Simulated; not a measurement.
# Angle-resolved view of four-layer GeS, part 2 of 3

Wanted: the bands by layer, the work function or ionisation potential, and valence spectra of four-layer GeS.

DFT, LDA, plane-wave PAW, default files, scalar-relativistic.

So far, gap on the k-mesh (eV): step 2 (the crystal that the slab is cut from) 0.491.

### Step 4. Bands by layer

This is the main run. States are solved along the surface zone's path and weighed by where they lie along the normal, since photoemission sees the top layers.

File input.yaml:

```yaml
crystal:
  lattice:
    - [3.86175071, 0.0, 0.0]
    - [0.0, 3.868237908, 0.0]
    - [0.0, 0.0, 34.0573463827]
  atoms:
    - { symbol: Ge, position: [0.75, 0.0, 0.7576579449] }
    - { symbol: S, position: [0.25, 0.5, 0.7555337305] }
    - { symbol: S, position: [0.75, 0.0, 0.6893704129] }
    - { symbol: Ge, position: [0.25, 0.5, 0.6869283669] }
    - { symbol: Ge, position: [0.75, 0.5, 0.61020876] }
    - { symbol: S, position: [0.25, 0.0, 0.606701395] }
    - { symbol: S, position: [0.75, 0.5, 0.5416201056] }
    - { symbol: Ge, position: [0.25, 0.0, 0.5381177317] }
    - { symbol: Ge, position: [0.75, 0.0, 0.4618822683] }
    - { symbol: S, position: [0.25, 0.5, 0.4583798944] }
    - { symbol: S, position: [0.75, 0.0, 0.393298605] }
    - { symbol: Ge, position: [0.25, 0.5, 0.38979124] }
    - { symbol: Ge, position: [0.75, 0.5, 0.3130716331] }
    - { symbol: S, position: [0.25, 0.0, 0.3106295871] }
    - { symbol: S, position: [0.75, 0.5, 0.2444662695] }
    - { symbol: Ge, position: [0.25, 0.0, 0.2423420551] }
kpoints:
  mp_grid: { grid: [8, 8, 1] }
scf:
  occupations: { method: fermi_dirac, width: 0.02 }
  n_extra_bands: 17
hamiltonian:
  xc: lda
  pseudopotentials: { kind: paw }
output:
  forces: true
  write_potential: true
  volumetric_format: []
  dos:
    projected: true
    de: 0.05
    e_range: [-30, 12]
    method: { smearing: { sigma: 0.12, scheme: gaussian } }
  eigenstates:
    kpoints:
      - [0.5, 0.0, 0.0]
      - [0.45, 0.0, 0.0]
      - [0.4, 0.0, 0.0]
      - [0.35, 0.0, 0.0]
      - [0.3, 0.0, 0.0]
      - [0.25, 0.0, 0.0]
      # [... 28 more points ...]
      - [0.5, 0.125, 0.0]
      - [0.5, 0.0625, 0.0]
    e_range: [-8.0, 6.0]
    unfold:
      supercell_matrix: [[1, 0, 0], [0, 1, 0], [0, 0, 1]]
      layers:
        axis: 3
        edges: [0.124893, 0.351431, 0.39091, 0.60909, 0.648568, 0.875105]
```

The run is started by

```bash
$ dft run input.yaml --threads 4 --pin off --max-ram 14336MiB --backend cpu --events-out ev --progress --plain --runs-dir out
```

Numbers of over 12 decimals in the logs are rounded to 6 here.

The log of the run:

```text
[...]
Crystal: 16 atoms, lattice volume = 508.754 Å³
Basis set: ecut = 420 eV, 10049 PW (Γ)
Bands: 97, of which v1, the nominal top of the filled ones, is band 80 counted from 1 (79 counted from 0)
Symmetry: 8 space group operations
[...]
k-points: 25 of 64
[...]
SCF iter   1: F=—  HF=-40685.750864 eV  |F-HF|=—  |Δ(HF+E_count)|=         —  Δρ=4.44e-3  dr2=1.84e-1  ethr=1.77e-3  ⟨swp⟩=7.3  Hψ=9725  notcnv=0  defer=28
[...]
SCF iter   9: F=-40685.700867 eV  HF=-40685.700867 eV  |F-HF|=3.49e-10  |Δ(HF+E_count)|=   1.06e-7  Δρ=2.32e-6  dr2=2.46e-8  ethr=6.25e-11  ⟨swp⟩=16.2  Hψ=21595  notcnv=0
SCF 1 converged in 9 iterations: F = -40685.700867 eV  dr2 = 2.46e-8
[...]
SCF converged after 9 iterations
Free energy (F): -40685.700867 eV
[...]
Internal energy: -40685.700867 eV  (E = F + TS)
E sigma→0 (E₀):  -40685.700867 eV
Fermi energy:    3.521451 eV
[...]
--- Forces (eV/Å), atoms counted from 1 ---
  atom   1  Ge     0.00000000     0.00000000     0.04328185
  atom   2  S      0.00000000     0.00000000     0.09020491
  atom   3  S      0.00000000     0.00000000     0.04841861
  atom   4  Ge     0.00000000     0.00000000     0.04977033
  atom   5  Ge     0.00000000     0.00000000     0.00750970
  atom   6  S      0.00000000     0.00000000     0.00528462
  atom   7  S      0.00000000     0.00000000     0.00202806
  atom   8  Ge     0.00000000     0.00000000     0.00256724
  atom   9  Ge     0.00000000     0.00000000    -0.00256724
  atom  10  S      0.00000000     0.00000000    -0.00202806
  atom  11  S      0.00000000     0.00000000    -0.00528462
  atom  12  Ge     0.00000000     0.00000000    -0.00750970
  atom  13  Ge     0.00000000     0.00000000    -0.04977033
  atom  14  S      0.00000000     0.00000000    -0.04841861
  atom  15  S      0.00000000     0.00000000    -0.09020491
  atom  16  Ge     0.00000000     0.00000000    -0.04328185
  max |Σ_I F_I| component: 6.94e-18 eV/Å
--- Band table (eV; the first three rows and the last of 25) ---
  k-point 0: bands = [... 76 lower, 2.2684, 2.2923, 2.4139, 2.4249, 4.0953, 5.0463, 6.3270, 6.4202, ... 13 higher]
  k-point 1: bands = [... 76 lower, 2.2050, 2.3042, 2.3815, 2.3986, 4.1484, 5.1035, 6.0986, 6.2698, ... 13 higher]
  k-point 2: bands = [... 76 lower, 2.3763, 2.3897, 2.5254, 2.5366, 4.4441, 4.8463, 5.0994, 5.1131, ... 13 higher]
  k-point 24: bands = [... 76 lower, 1.1440, 1.1440, 1.1563, 1.1563, 6.3359, 6.3359, 6.3745, 6.3745, ... 13 higher]
```

Run time: 63 s. Hardware: 4 threads of Intel Xeon at 2.70GHz, shared host; peak memory 2.2 GiB; 4.1 min of CPU time.

This step gave:

- free energy: -40685.7009 eV
- Fermi energy: 3.521 eV
- gap on the k-mesh: 0.8954 eV
- share of occupied states in no projected shell: 0.0039 of the occupied states in the window
- ionisation potential, upper face: 4.831 eV
- upper vacuum level less the lowest empty level (Kohn–Sham affinity): 4.067 eV
- ionisation potential, lower face: 4.831 eV
- gap on the path: 0.764 eV

A(k,E), total over k along the path and E. Zero: valence-band maximum.

Ten even steps from '_' (0.1 eV⁻¹) to '@' (10.7 eV⁻¹), each cell a mean:
```
::==++++--**++::..______..++====++**==++++::**==--..__________::--==::++::
@@##**++**++--............::##==++**%%++::==++::________________::++::++@@
@@@@****++--..____________..--##==**####++##..____________________--##++@@
****##==--....................--******==**..________________________==##**
..::::::..____________________..::------::__________________________..::..
......::..____________________..::........____________________________....
::--====--::................::======::--::..________________________..::::
**++--::--==++==============++--::==%%%%**==..____________________::++%%**
++++========++==::::::::--++++++++++----====++::..____________..::==++--++
----++****++++**++==--==****++++++==--::::====++====--::::::--======--::--
@@%%**======--==++******++------==##@@##====++======++**##**++====++--++@@
####**++----------==++==------==******##**==++++====----------==++==++%%##
::--++****++--::::::::..::--++****==--==##++==++++--........::++==++++++::
--::--==****##**====--==++####++--::::--++++==++++++--::..::==++++--**----
::::::..::--++**##########++--..::::::::--**==::--++++++++++++==..====::::
..............::--==++==::..........::::::--##--..::==++**++::..--##::::..
____............::::::::..........__________::##==............::%%..______
________........::======........______________::##++::......--%%::________
____________::--==--::--++::____________________..**##++==**%%::__________
__________..----....__..::--..____________________..==##%%**::____________
________..::::____________..::..____________________..::::..______________
______..::::________..______::::..______________..::======--..____________
```
Columns: k along the path (Å⁻¹) from 0 to 3.25 (not evenly spaced); rows upwards: E (eV) from -7.26 to 2.70.

A(k,E), top over k along the path and E. Zero: valence-band maximum.

Ten even steps from '0' (0.02 eV⁻¹) to '9' (2.91 eV⁻¹), each cell a mean:
```
2455364210001454653542632100000134152
8754653211111274578524410000000015148
9866531000000127469656100000000002759
4564211111111112654551000000000000374
1111100000000000222210000000000000111
1112100000000001211110000000000000011
2344321111111114442321000000000000122
6522345444444453238864100000000001586
4444445321112555542235421000000024524
2355544553335545543213443322222344222
9753333456664333368643454556665454359
6764222223432223566764454433333454586
3357643211111246643465455311112554553
3224567644345775323355344542125543633
1221134677777521122225412456665215421
1111111234432111111112631124432135111
0000011122222110000000264111111271000
0000011123331110000000016521113710000
0000001342234200000000001575457200000
0000013210001310000000000136751000000
0000121000000121000000000011210000000
0001210000000012100000001135532000000
```
Columns: k along the path (Å⁻¹) from 0 to 3.25 (not evenly spaced); rows upwards: E (eV) from -7.26 to 2.70.

A(k,E), middle over k along the path and E. Zero: valence-band maximum.

Ten even steps from '0' (0.03 eV⁻¹) to '9' (4.25 eV⁻¹), each cell a mean:
```
2434354200001533454452543210001234232
8554553100001263556424620000000025148
7856531000000037455657100000000003657
6674311111111114656352000000000000576
1212100000000001333420000000000000121
1111100000000001211110000000000000011
2243321000000113442221000000000000112
5532234333333343248854100000000002475
5444344322223454554343531000000134445
3356555654345555543224344432224443423
9965433355454333578754433346654335359
7765433334553335666753443332233353477
2355553222212355532464443211012434552
2234666543335665322245454321113453522
2221235676666532122235324544445413422
2111111235553111112224731246653128322
0011111112221111100001373111111282000
0000111123431111000000027521113820000
0000002343234200000000002775468300000
0000012210012210000000000147862000000
0000122000000121000000000011210000000
0001120000100021100000001333211000000
```
Columns: k along the path (Å⁻¹) from 0 to 3.25 (not evenly spaced); rows upwards: E (eV) from -7.26 to 2.70.

Peaks of A(k,E) at the labelled points: for each region the eleven nearest the zero at most, each over 6 % of that point's highest, and the highest may be left out; weight and spread sum the levels within three half widths or 0.3 eV, so near peaks share levels. Peaks of the spectral function, the first 40 of 74 rows:

| point | weight on | E (eV) | A (1/eV) | weight near the peak | rms spread of levels (eV) |
| --- | --- | --- | --- | --- | --- |
| X | total | -4.12 | 3.766 | 2 | 0 |
| X | total | -3.5 | 4.128 | 2 | 0 |
| X | total | -2.16 | 13.21 | 12 | 0.224 |
| X | total | -0.92 | 8.038 | 8 | 0.207 |
| X | total | 1.54 | 10.59 | 16 | 0.344 |
| X | total | 1.94 | 11.76 | 12 | 0.233 |
| X | top | -4.12 | 0.642 | 0.294 | 0 |
| X | top | -3.5 | 1.285 | 0.673 | 0 |
| X | top | -2.66 | 1.707 | 1.906 | 0.229 |
| X | top | -2.12 | 3.274 | 3.031 | 0.249 |
| X | top | -0.68 | 2.163 | 1.99 | 0.187 |
| X | top | 1.56 | 3.055 | 4.034 | 0.295 |
| X | top | 1.9 | 3.409 | 3.728 | 0.246 |
| X | middle | -4.14 | 1.782 | 1.008 | 0 |
| X | middle | -3.5 | 1.115 | 0.455 | 0 |
| X | middle | -2.18 | 5.365 | 4.712 | 0.193 |
| X | middle | -1 | 3.226 | 3.001 | 0.214 |
| X | middle | 1.36 | 3.604 | 3.943 | 0.286 |
| X | middle | 2.06 | 4.094 | 3.707 | 0.233 |
| Γ | total | -5.34 | 5.817 | 5 | 0.243 |
| Γ | total | -4.08 | 8.354 | 10 | 0.289 |
| Γ | total | -3.9 | 8.311 | 9 | 0.237 |
| Γ | total | -1.92 | 6.709 | 8 | 0.282 |
| Γ | total | -0.74 | 6.148 | 4 | 0.07 |
| Γ | total | 1.02 | 1.948 | 1 | 0 |
| Γ | total | 1.96 | 2.021 | 1 | 0 |
| Γ | top | -5.38 | 1.404 | 1.158 | 0.226 |
| Γ | top | -3.9 | 2.436 | 2.328 | 0.215 |
| Γ | top | -2.22 | 1.919 | 2.192 | 0.257 |
| Γ | top | -1.96 | 1.926 | 2.192 | 0.257 |
| Γ | top | -0.66 | 1.654 | 0.992 | 0.035 |
| Γ | top | 1.02 | 0.486 | 0.244 | 0 |
| Γ | top | 1.96 | 0.706 | 0.378 | 0 |
| Γ | middle | -5.32 | 2.141 | 1.854 | 0.255 |
| Γ | middle | -4.18 | 3.387 | 3.491 | 0.251 |
| Γ | middle | -3.78 | 2.857 | 3.497 | 0.248 |
| Γ | middle | -2.48 | 2.83 | 2.342 | 0.215 |
| Γ | middle | -1.76 | 2.432 | 1.971 | 0.212 |
| Γ | middle | -0.8 | 2.259 | 1.314 | 0.027 |
| Γ | middle | 1.02 | 0.723 | 0.382 | 0 |

The DOS has structure finer than the step of the table below, so its rows give means over 2 eV, whole bins alone (the curve runs from -26.6 to 2.42 eV). Peaks (eV: height): total -24.7: 288; S 3p -2.9: 7.81, -2.5: 9.29, -2.0: 10.2, -0.7: 9.49; Ge 4p -4.1: 3.31, -3.5: 3.46, 1.5: 7.94, 2.0: 6.48; Ge 4s -14.3: 0.917, -7.9: 4.94, -7.5: 4.69, -0.7: 2.91; S 3s -12.6: 12.5.

Table of DOS by E, zero at the valence-band maximum; means over each step; values in states/eV/cell:

| E (eV) | total | S 3p | Ge 4p | Ge 4s | S 3s | Ge 3d |
| --- | --- | --- | --- | --- | --- | --- |
| -24 | 40.0 | 0.0135 | 0.00308 | 3.0e-4 | 0.00812 | 40.0 |
| -22 | 0 | 0 | 0 | 0 | 0 | 0 |
| -20 | 0 | 0 | 0 | 0 | 0 | 0 |
| -18 | 0 | 0 | 0 | 0 | 0 | 0 |
| -16 | 0.00109 | 1.1e-5 | 4.8e-5 | 3.8e-4 | 6.5e-4 | 0 |
| -14 | 3.45 | 0.112 | 0.673 | 0.567 | 2.09 | 0.00213 |
| -12 | 4.55 | 0.0531 | 0.694 | 0.196 | 3.59 | 0.00746 |
| -10 | 0.636 | 0.198 | 0.0272 | 0.388 | 0.0208 | 0 |
| -8 | 6.14 | 1.70 | 0.241 | 3.59 | 0.588 | 0.00134 |
| -6 | 3.27 | 1.46 | 0.849 | 0.603 | 0.342 | 9.4e-4 |
| -4 | 7.95 | 4.88 | 2.54 | 0.336 | 0.133 | 0.00373 |
| -2 | 10.3 | 7.01 | 2.08 | 0.949 | 0.155 | 0.00544 |
| 0 | 3.82 | 2.25 | 0.696 | 0.718 | 0.0831 | 0.00121 |

Sums over each group's atoms; a table of it gives point samples, which can step over narrow peaks. The DOS of the group by E, zero at the valence-band maximum; 7 of 25 lines; values in states/eV:

| E (eV) | other layers: S 3p | middle: S 3p | other layers: Ge 4p | other layers: Ge 4s | layer 1: S 3p | layer 2: S 3p | layer 3: S 3p |
| --- | --- | --- | --- | --- | --- | --- | --- |
| -26 | 0 | 0 | 0 | 0 | 0 | 0 | 0 |
| -25 | 5.2e-4 | 6.5e-4 | 1.1e-4 | 1.2e-5 | 6.3e-5 | 1.4e-4 | 3.1e-4 |
| -24 | 0 | 0 | 0 | 0 | 0 | 0 | 0 |
| -23 | 0 | 0 | 0 | 0 | 0 | 0 | 0 |
| -22 | 0 | 0 | 0 | 0 | 0 | 0 | 0 |
| -21 | 0 | 0 | 0 | 0 | 0 | 0 | 0 |
| -20 | 0 | 0 | 0 | 0 | 0 | 0 | 0 |
| -19 | 0 | 0 | 0 | 0 | 0 | 0 | 0 |
| -18 | 0 | 0 | 0 | 0 | 0 | 0 | 0 |
| -17 | 0 | 0 | 0 | 0 | 0 | 0 | 0 |
| -16 | 0 | 0 | 0 | 0 | 0 | 0 | 0 |
| -15 | 4.7e-4 | 3.8e-4 | 0.00209 | 0.00995 | 1.6e-4 | 3.6e-5 | 2.8e-4 |
| -14 | 0.0552 | 0.0374 | 0.285 | 0.273 | 0.0165 | 0.0196 | 0.0192 |
| -13 | 0.0594 | 0.0385 | 0.478 | 0.216 | 0.0182 | 0.0225 | 0.0186 |
| -12 | 0.00182 | 0.00184 | 0.0631 | 0.00798 | 3.0e-4 | 8.3e-4 | 6.9e-4 |
| -11 | 0 | 0 | 0 | 0 | 0 | 0 | 0 |
| -10 | 3.8e-6 | 5.8e-6 | 0 | 7.2e-6 | 0 | 0 | 2.4e-6 |
| -9 | 0.452 | 0.416 | 0.0585 | 0.897 | 0.0787 | 0.159 | 0.214 |
| -8 | 0.802 | 0.540 | 0.110 | 1.76 | 0.288 | 0.253 | 0.262 |
| -7 | 0.379 | 0.255 | 0.0399 | 0.593 | 0.106 | 0.134 | 0.140 |
| -6 | 0.620 | 0.487 | 0.340 | 0.262 | 0.173 | 0.212 | 0.235 |
| -5 | 0.812 | 0.678 | 0.542 | 0.0902 | 0.216 | 0.259 | 0.337 |
| -4 | 1.90 | 1.21 | 1.05 | 0.0795 | 0.638 | 0.646 | 0.618 |
| -3 | 2.53 | 1.67 | 0.925 | 0.162 | 0.871 | 0.808 | 0.852 |
| -2 | 3.57 | 2.53 | 0.831 | 0.347 | 1.31 | 1.08 | 1.17 |
| -1 | 2.20 | 1.67 | 0.700 | 0.708 | 0.641 | 0.745 | 0.816 |
| 0 | 0.163 | 0.0646 | 0.0270 | 0.0664 | 0.0622 | 0.0683 | 0.0329 |
| 1 | 0.0675 | 0.0564 | 0.752 | 0.0307 | 0.0274 | 0.00810 | 0.0320 |
| 2 | 0.495 | 0.367 | 2.38 | 0.103 | 0.150 | 0.171 | 0.173 |

Simulated valence spectra by photon energy, shown to 13 eV, since a deeper line would dwarf them at some energies; the 100 % can be that line's tail at the edge; this run's widths, added to any smearing of the DOS itself: Gaussian 0.3 eV, Lorentzian 0.2 eV plus 0.03 an eV of depth. Intensity against binding energy, zero at the valence-band maximum; values in % of the maximum within 13 eV:

| binding energy (eV) | 21.2 eV | 150 eV | 1486.7 eV | 2984.3 eV | 5414.7 eV |
| --- | --- | --- | --- | --- | --- |
| -1.0 | 1.90 | 3.70 | 1.97 | 1.51 | 1.38 |
| -0.5 | 3.31 | 5.27 | 3.03 | 2.45 | 2.31 |
| 0.0 | 11.3 | 14.2 | 9.09 | 8.01 | 8.05 |
| 0.5 | 52.7 | 59.1 | 40.0 | 36.0 | 36.4 |
| 1.0 | 68.9 | 72.1 | 53.2 | 48.0 | 48.3 |
| 1.5 | 63.2 | 62.7 | 43.6 | 37.3 | 35.8 |
| 2.0 | 98.9 | 99.0 | 54.7 | 41.8 | 36.3 |
| 2.5 | 95.9 | 94.4 | 53.4 | 40.8 | 34.9 |
| 3.0 | 80.8 | 78.3 | 45.6 | 34.7 | 29.3 |
| 3.5 | 79.4 | 75.3 | 45.0 | 34.5 | 28.9 |
| 4.0 | 67.4 | 61.8 | 38.7 | 29.5 | 24.4 |
| 4.5 | 54.6 | 50.1 | 33.9 | 26.7 | 22.9 |
| 5.0 | 38.3 | 36.1 | 27.1 | 22.3 | 20.0 |
| 5.5 | 31.3 | 32.7 | 26.8 | 23.7 | 22.6 |
| 6.0 | 21.1 | 27.5 | 25.4 | 24.2 | 24.9 |
| 6.5 | 10.7 | 21.7 | 22.6 | 23.6 | 26.0 |
| 7.0 | 12.9 | 30.2 | 36.3 | 39.8 | 45.5 |
| 7.5 | 18.3 | 43.2 | 55.2 | 62.4 | 72.9 |
| 8.0 | 19.9 | 45.0 | 58.0 | 66.3 | 78.2 |
| 8.5 | 16.8 | 37.5 | 47.7 | 54.6 | 64.6 |
| 9.0 | 11.3 | 25.0 | 32.9 | 37.6 | 44.6 |
| 9.5 | 4.56 | 13.4 | 14.9 | 16.2 | 18.7 |
| 10.0 | 1.78 | 9.58 | 7.99 | 7.75 | 8.31 |
| 10.5 | 1.05 | 9.50 | 7.34 | 6.70 | 6.78 |
| 11.0 | 0.748 | 11.0 | 9.14 | 8.34 | 8.23 |
| 11.5 | - | 15.9 | 15.8 | 15.0 | 14.8 |
| 12.0 | - | 36.1 | 44.7 | 44.1 | 43.8 |
| 12.5 | - | 72.1 | 96.6 | 96.4 | 96.2 |

Maxima picked by a test of local sharpness, so broad peaks and shoulders can be missing; peaks within 0.45 eV of a curve's cut are left out. Valence peaks, by row:

| photon energy (eV) | binding energy (eV) | height (% of the maximum within 13 eV) | main shell | its share (%) |
| --- | --- | --- | --- | --- |
| 21.2 | 7.956 | 19.93 | S 3p | 90.71 |
| 21.2 | 3.456 | 79.84 | S 3p | 76.55 |
| 21.2 | 2.106 | 100 | S 3p | 85.14 |
| 21.2 | 0.8055 | 79 | S 3p | 84.01 |
| 150 | 24.61 | 4596 | Ge 3d | 99.99 |
| 150 | 12.61 | 73.79 | S 3s | 80.69 |
| 150 | 7.906 | 45.17 | S 3p | 41.43 |
| 150 | 3.406 | 76.1 | S 3p | 84.91 |
| 150 | 2.056 | 100 | S 3p | 88.38 |
| 150 | 0.7555 | 85.47 | S 3p | 80.52 |
| 1487 | 24.61 | 1407 | Ge 3d | 99.97 |
| 1487 | 12.61 | 100 | S 3s | 85.45 |
| 1487 | 7.906 | 58.34 | Ge 4s | 68.41 |
| 1487 | 3.456 | 45.21 | S 3p | 49.11 |
| 1487 | 2.006 | 54.76 | S 3p | 57.38 |
| 1487 | 0.8055 | 60.08 | S 3p | 40.95 |
| 2984 | 24.66 | 582.6 | Ge 3d | 99.93 |
| 2984 | 12.61 | 100 | S 3s | 86.53 |
| 2984 | 7.906 | 66.57 | Ge 4s | 77.96 |
| 2984 | 5.856 | 24.92 | Ge 4s | 39.74 |
| 2984 | 3.456 | 34.6 | Ge 4p | 36.8 |
| 2984 | 2.456 | 40.9 | S 3p | 39.16 |
| 2984 | 1.956 | 41.98 | S 3p | 40.57 |
| 2984 | 0.8055 | 54.07 | Ge 4s | 52.5 |
| 5415 | 24.66 | 258.3 | Ge 3d | 99.84 |
| 5415 | 12.61 | 100 | S 3s | 86.53 |
| 5415 | 7.956 | 78.49 | Ge 4s | 84.22 |
| 5415 | 5.906 | 25.1 | Ge 4s | 51.28 |
| 5415 | 3.456 | 29.06 | Ge 4p | 36.73 |
| 5415 | 2.506 | 35.03 | Ge 4s | 37.98 |
| 5415 | 1.856 | 37.1 | Ge 4s | 48.25 |
| 5415 | 0.8055 | 54.52 | Ge 4s | 66.05 |

The planar mean, electrostatic potential oscillates, so the rows of the table below give means over windows of 2.55 Å about each position, cut where the curve ends. Its maxima inside the range that stand out by 2 % of the span (Å: eV): 9.5: 1.38, 11.9: 2.87, 14.5: 1.45, 17.0: 2.87, 19.6: 1.45, 22.1: 2.87, 24.5: 1.38. Its minima: 8.2: -10.9, 10.6: -11.0, 13.3: -11.0, 15.6: -10.9, 18.4: -10.9, 20.7: -11.0, 23.4: -11.0, 25.8: -10.9.

From the valence-band maximum. Planar mean, electrostatic potential against z; means over each step:

z (Å), planar mean, electrostatic potential (eV) and a bar from the least value:
```
     1.27        4.8 ##############################
     3.82        4.8 ##############################
     6.38        3.7 ###########################
     8.92       -5.0 #
    11.47       -3.4 ######
    14.03       -5.1 
    16.57       -3.3 ######
    19.12       -5.1 
    21.67       -3.2 ######
    24.22       -5.2 
    26.77       -1.2 ############
    29.32        4.8 ##############################
    31.87        4.8 ##############################
```

(Part 2 of 3 ends here.)

[Logs are printed without paths, hosts, clocks, repeated set-up lines and the standing remarks that a program may print on its own settings, such as how far it seeks lower states.]

[Hosts, paths, dates, database ids (printed as entryN), source tags and the programs' standing remarks are cut or masked in the printed files.]

[Maps of the electrostatic potential energy from the program leave out the sawtooth potential of an applied field or a dipole correction, so their vacuum need not be flat; work functions include it.]
